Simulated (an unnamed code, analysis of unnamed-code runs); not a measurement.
# Where V_Cl puts its levels in the gap of SrCl2 (Fm-3m)

Aim: at which Fermi levels does V_Cl in SrCl2 (Fm-3m) change its charge? The model is a cell of 48 host atoms with 1 Cl taken out.

Program: the unnamed code. Level of theory: place-levels on LDA runs: charge-transition levels and formation energies with image-charge correction and potential alignment at the atomic sites. Results are calculated unless marked as measured.

## 1. The starting structure

The cell holds 47 atoms: 16 Sr and 31 Cl. Cell: a = 11.781 Å, b = 11.781 Å, c = 11.781 Å, α = 109.5°, β = 109.5°, γ = 109.5°. It derives from SrCl2 (space group Fm-3m). Nearest the centre at fractional (0.500, 0.500, 0.250): Sr7 at 2.95 Å, Sr10 at 2.95 Å, Sr16 at 2.95 Å, Sr11 at 2.95 Å, Cl41 at 3.40 Å, Cl43 at 3.40 Å, Cl37 at 3.40 Å, Cl38 at 3.40 Å.

Screening for the image-charge correction: ε∞ = 3.02, ε0 = 7.80, from a response run on this crystal (DFPT, PBEsol) at that run's own cell.

The cell's shortest repeat is 11.8 Å.

## 2. Charge states

Levels follow from differences of total energies between charge states, each relaxed by itself.

Random displacements of about 0.05 Å break the site symmetry at the start, so that the relaxation can reach a distorted minimum if there is one. Forces are taken at the zone centre alone. The cell holds 1 electron fewer than the neutral one, with a uniform background that keeps it neutral on the whole.

The sampling was tested on the host first: at the k-points planned (1x1x1 Gamma-centred) its energy lies 0.007 eV an atom from the dense-mesh value, under the bound of 0.02 eV set for this test; that bounds the host's error, not the defect's.

One state's input; the others differ in charge, spin, start and seed, and in occupations where the table says so.

The input, qp1.relax_smeared/input.yaml:

```yaml
crystal:
  lattice:
    - [-6.80191776, 6.80191776, 6.80191776]
    - [6.80191776, -6.80191776, 6.80191776]
    - [6.80191776, 6.80191776, -6.80191776]
  atoms:
    - { symbol: Sr, position: [0.0, 0.0, 0.0] }
    - { symbol: Sr, position: [0.0, 0.25, 0.75] }
    - { symbol: Sr, position: [0.0, 0.5, 0.5] }
[... 4 atom lines left out ...]
    - { symbol: Sr, position: [0.25, 0.75, 0.0] }
[... 2 atom lines left out ...]
    - { symbol: Sr, position: [0.5, 0.5, 0.0] }
    - { symbol: Sr, position: [0.5, 0.75, 0.75] }
[... 4 atom lines left out ...]
    - { symbol: Cl, position: [0.0, 0.0, 0.25] }
[... 1 atom line left out ...]
    - { symbol: Cl, position: [0.0, 0.5, 0.75] }
[... 1 atom line left out ...]
    - { symbol: Cl, position: [0.25, 0.0, 0.0] }
    - { symbol: Cl, position: [0.25, 0.25, 0.75] }
    - { symbol: Cl, position: [0.25, 0.5, 0.5] }
    - { symbol: Cl, position: [0.25, 0.75, 0.25] }
    - { symbol: Cl, position: [0.5, 0.0, 0.75] }
[... 1 atom line left out ...]
    - { symbol: Cl, position: [0.5, 0.5, 0.25] }
    - { symbol: Cl, position: [0.5, 0.75, 0.0] }
[... 1 atom line left out ...]
    - { symbol: Cl, position: [0.75, 0.25, 0.25] }
[... 1 atom line left out ...]
    - { symbol: Cl, position: [0.75, 0.75, 0.75] }
[... 5 atom lines left out ...]
    - { symbol: Cl, position: [0.25, 0.25, 0.25] }
    - { symbol: Cl, position: [0.25, 0.5, 0.0] }
[... 2 atom lines left out ...]
    - { symbol: Cl, position: [0.5, 0.25, 0.0] }
[... 1 atom line left out ...]
    - { symbol: Cl, position: [0.5, 0.75, 0.5] }
[... 2 atom lines left out ...]
    - { symbol: Cl, position: [0.75, 0.5, 0.5] }
    - { symbol: Cl, position: [0.75, 0.75, 0.25] }
  supercell: [1, 1, 1]
  defects: [{ vacancy: 26 }]
total_charge: 1
basis:
  ecutwfc: 420
  xc_grid: 2
hamiltonian:
  xc: lda
kpoints:
  mp_grid: { grid: [1, 1, 1] }
scf:
  occupations: { method: fermi_dirac, width: 0.01 }
  max_iter: 100
output:
  forces: true
  charged_corrections: { epsilon: 3.02, static_epsilon: 7.8 }
relax:
  f_tol: 0.01
  max_steps: 80
  random_displacement: { amplitude: 0.05, seed: 7 }
checkpoint:
  write: "../qp1.relax_smeared.run"
  compress: false
  write_wavefunctions: true
  write_every: 100000
```

Launch:

```console
> dft run input.yaml --threads 4 --pin off --max-ram 7536MiB --backend cpu --events-out ev --progress --plain --runs-dir out
```

The run of this state that the levels use, under LDA:

The input, qp1.point/input.yaml:

```yaml
crystal:
  checkpoint: "../qp1.relax_smeared.run"
  host: checkpoint
total_charge: 1
basis:
  ecutwfc: 420
  xc_grid: 2
hamiltonian:
  xc: lda
kpoints:
  mp_grid: { grid: [1, 1, 1] }
scf:
  occupations: { method: fermi_dirac, width: 0.01 }
  max_iter: 100
output:
  forces: true
  eigenvalues: true
  charged_corrections:
    epsilon: 3.02
    static_epsilon: 7.8
    defect_position: [0.5, 0.5, 0.25]
  eigenstates: { localisation: true }
  populations: true
  band_densities: [{ bands: [v1, v1] }, { bands: [c1, c1] }]
  write_density: true
  write_potential: true
  volumetric_format: npy
checkpoint:
  write: "../qp1.point.run"
  compress: false
  write_wavefunctions: false
  write_every: 100000
```

Relaxations under LDA at the zone centre alone; times on 4 threads of Intel Xeon Platinum 8488C (Sapphire Rapids), shared host:

| charge | moment (μB) | occupations | outcome | steps | largest displacement against the far atoms (Å) | time |
| --- | --- | --- | --- | --- | --- | --- |
| +1 | 0 | fermi-dirac | converged | 5 | 0.27 | 29 s |
| 0 | 1 | fermi-dirac | converged | 4 | 0.07 | 42 s |

Single points under LDA at the zone centre alone; times on 4 threads of Intel Xeon Platinum 8488C (Sapphire Rapids), shared host:

| charge | moment (μB) | occupations | outcome | time |
| --- | --- | --- | --- | --- |
| +1 | 0 | fermi-dirac | converged | 17 s |
| 0 | 1 | fermi-dirac | converged | 42 s |

Distances (Å) from the ideal centre to the nearest atoms after relaxation with LDA:

| charge | moment (μB) | 1. | 2. | 3. | 4. | 5. | 6. |
| --- | --- | --- | --- | --- | --- | --- | --- |
| 0 | 1 | Sr 2.97 | Sr 2.97 | Sr 2.98 | Sr 2.98 | Cl 3.33 | Cl 3.33 |
| +1 | 0 | Cl 3.13 | Cl 3.13 | Cl 3.13 | Cl 3.14 | Cl 3.14 | Cl 3.14 |

## 3. Placing the levels, LDA

A charged cell interacts with its images and the background, and its potential has another zero than the host's. place-levels removes the first by a point-charge model, screened by the static dielectric constant since the ions have relaxed around the charge, and the second by comparing potentials at atoms far from the defect.

The host is a run of the defect-free crystal in the same cutoffs, grids and k-points, so that basis and sampling errors cancel in part in the differences. Its band edges come from a run of the primitive cell that searches the zone for them. Chemical potentials are energies per atom of Cl (Cl2 molecule), run with the same functional and cutoff.

The input, levels.point.yaml:

```yaml
host:
  run: host.point.run
  levels_from: { run: edges.point.run }
states: [qp1.point.run, q0_M1.point.run]
geometry_from:
  qp1.point.run: qp1.relax_smeared.run
  q0_M1.point.run: q0_M1.relax_smeared.run
chemical_potentials:
  Cl:
    energy: -1043.763907
    dataset: "<sha256 of the dataset>"
epsilon: 3.02
static_epsilon: 7.8
vertical:
  - { from: qp1.point.run, to: qp1.point_neutral.run }
```

Launch:

```console
> dft place-levels levels.point.yaml -- --threads 4 --pin off --max-ram 7536MiB
```

Numbers of over 12 decimals in the logs are rounded to 6 here.

The program printed:

```text
[... repeated set-up lines and file paths are left out, and long positions are rounded to six places ...]
(+1/0) 4.306 eV above the valence edge, 0.795 eV under the conduction edge
formation energy of charge +1: +0.354 eV with the Fermi level at the valence edge
formation energy of charge 0: +4.661 eV with the Fermi level at the valence edge
vertical +1 to 0: no energy, since no alignment is typed
  the change from vertical[0].from (qp1.point.run) to vertical[0].to (qp1.point_neutral.run): by its potential at epsilon 3.02 it stands at 0.499 0.500 0.250, with an rms radius of about 4.0 Å (2.3 2.3 2.3 Å across the planes of the cell's vectors); [...]
  edges by lda of host.levels_from (edges.point.run), its mesh sampled to repeats of 33.67 Å (the valence edge -0.009 eV and the conduction edge -0.003 eV from those of the host's own run), gap 5.102 eV; the host is sampled to repeats of 11.78 Å
  the defect's cells are sampled to repeats of 11.78 Å, like sampling
  charge +1: -87600.6873 eV with its correction of +0.028 eV, at epsilon 7.8, aligned at sites: -0.2191 eV, mean over 13 atomic sites at or beyond 5.89 Å from the defect at [0.5000, 0.5000, 0.2500], with +0.000000 for the charge's moments and without [...]
  charge 0: +0.000 eV for its dipole among its images, +0.000 omitted
  of states[0] (qp1.point.run): it parts from the run at its places by a charge that spreads by about 2.3 Å along one vector (1.7 Å or more is wide), by its potential at epsilon 3.02, taken for that of held ions (one typed too small widens it), where the cell [...]
  of states[1] (q0_M1.point.run): its only k-point is the zone centre, where a defect's energies can be off by tenths of an eV or more: see "From the zone centre to a mesh" in the quickstart; [...]
  of vertical[0].from (qp1.point.run): its only k-point is the zone centre, where a defect's energies can be off by tenths of an eV or more: see "From the zone centre to a mesh" in the quickstart; [...]
  of vertical[0].to (qp1.point_neutral.run): its only k-point is the zone centre, where a defect's energies can be off by tenths of an eV or more: see "From the zone centre to a mesh" in the quickstart
```

Elapsed: 0.33 s, on 4 threads of Intel Xeon Platinum 8488C (Sapphire Rapids), shared host.

Levels between the charges placed, in eV above the valence top:

|  | gap (eV) | (+1/0) |
| --- | --- | --- |
| LDA | 5.10 | 4.31 |

Corrections by state:

| charge | moment (μB) | image terms and alignment (eV) | band filling (eV) | ε used | over the lowest of its charge, as the program ranks them, band filling apart (eV) |
| --- | --- | --- | --- | --- | --- |
| +1 | 0.0 | 0.028 | - | 7.80 | 0.000 |
| 0 | 1.0 | 0.000 | - | - | 0.000 |

The charged structures listed were also run neutral, and place-levels reads from each pair, by the potential or the spins, how wide the charge is by which they differ; that can be the carrier of either run.

| charge | rms radius (Å) | spread where it is widest against the cell (Å) | wide from (Å) | reading |
| --- | --- | --- | --- | --- |
| +1 | 4.0 | 2.31 | 1.67 | wide |

The neutral runs of these pairs need not share the spin of the lowest neutral state, and very wide values only mean spread over the cell.

From the program's caveats on the states, each cut to its opening words:

- charge +1: it parts from the run at its places by a charge that spreads by about 2.3 Å along one vector (1.7 Å or more is wide), by its potential at epsilon 3.02, taken [...]
- charge +1, 0 (1 μB): its only k-point is the zone centre, where a defect's energies can be off by tenths of an eV or more
- charge +1: its alignment with the host at atomic sites is doubtful: the mean over the far sites moves by -0.2805 eV from their farther parts to their nearer, more than [...]
- charge 0 (1 μB): its alignment with the host at atomic sites is doubtful: the mean over the far sites moves by -0.0560 eV from their farther parts to their nearer, more than [...]

The host's formation energy from the elements is -2.749 eV per atom; it sets how far the chemical potentials can move.

Limit set by the element alone; other compounds of these elements are not counted. Chemical potentials from the elements' reference states: Cl 0.00 eV, Sr -8.25 eV. Formation energies (Cl-rich), with the Fermi level at the valence top and at the conduction bottom (gap 5.10 eV):

| charge | at valence top (eV) | at conduction bottom (eV) | correction included (eV) |
| --- | --- | --- | --- |
| +1 | 0.35 | 5.46 | 0.03 |
| 0 | 4.66 | 4.66 | 0.00 |

(Fermi level (eV), lowest formation energy (eV)): (0.00, 0.35), (0.46, 0.82), (0.93, 1.28), (1.39, 1.74), (1.85, 2.21), (2.32, 2.67), (2.78, 3.14), (3.25, 3.60), (3.71, 4.07), (4.17, 4.53), (4.64, 4.66), (5.10, 4.66)

Limit set by the element alone; other compounds of these elements are not counted. Chemical potentials from the elements' reference states: Sr 0.00 eV, Cl -4.12 eV. Formation energies (Sr-rich), with the Fermi level at the valence top and at the conduction bottom (gap 5.10 eV):

| charge | at valence top (eV) | at conduction bottom (eV) | correction included (eV) |
| --- | --- | --- | --- |
| +1 | -3.77 | 1.33 | 0.03 |
| 0 | 0.54 | 0.54 | 0.00 |

```
Fermi level (eV)  lowest formation energy (eV)
            0.00                         -3.77
            0.46                         -3.31
            0.93                         -2.84
            1.39                         -2.38
            1.85                         -1.92
            2.32                         -1.45
            2.78                         -0.99
            3.25                         -0.52
            3.71                         -0.06
            4.17                          0.40
            4.64                          0.54
            5.10                          0.54
```

## 4. Outcome

- gap of the host: 5.10 eV (LDA)
- level (plus 1/0): 4.31 eV above the valence top
- lowest of the charges placed, just above the valence top (0.02 eV): +1
- lowest of the charges placed, just below the conduction bottom (0.02 eV): 0
- lowest formation energy at mid-gap of the charges run, Cl-rich: 2.90 eV
- lowest formation energy at mid-gap of the charges run, Sr-rich: -1.22 eV

In words: Of the charges placed (0 and +1), the lowest changes at 4.31 eV (+1/0) above the valence top, in a gap of 5.10 eV. Charges above +1 and below 0 were not placed, so these runs say nothing of levels that involve them. States placed: +1 at 0 μB; 0 at 1 μB. Other spin states or structures, where not listed, weren't placed. The program doubts the alignment of potentials for at least one state, a sign that the cell is small. Keep in mind: sampling at the zone centre alone can move energies of charged and open-shell states by tenths of an eV or more in cells of this size; LDA makes the gap too small and tends to spread out bound carriers; where a gas molecule sets a chemical potential or the host's formation energy, its binding is uncorrected.

[Logs are printed without paths, hosts, clocks, repeated set-up lines and the standing remarks that a program may print on its own settings, such as how far it seeks lower states.]

[Hosts, paths, dates, database ids (printed as entryN), source tags and the programs' standing remarks are cut or masked in the printed files.]

[Where a table of states has a column of steps, it counts the stored structures, which are thinned; the runs took as many ionic steps or more.]

[A defect's name tells the site on which it was built; relaxed atoms can leave that site.]

[For some hosts the program warned that the k-mesh of the response run may be too coarse for force constants and the static dielectric constant; such warnings are not shown here.]
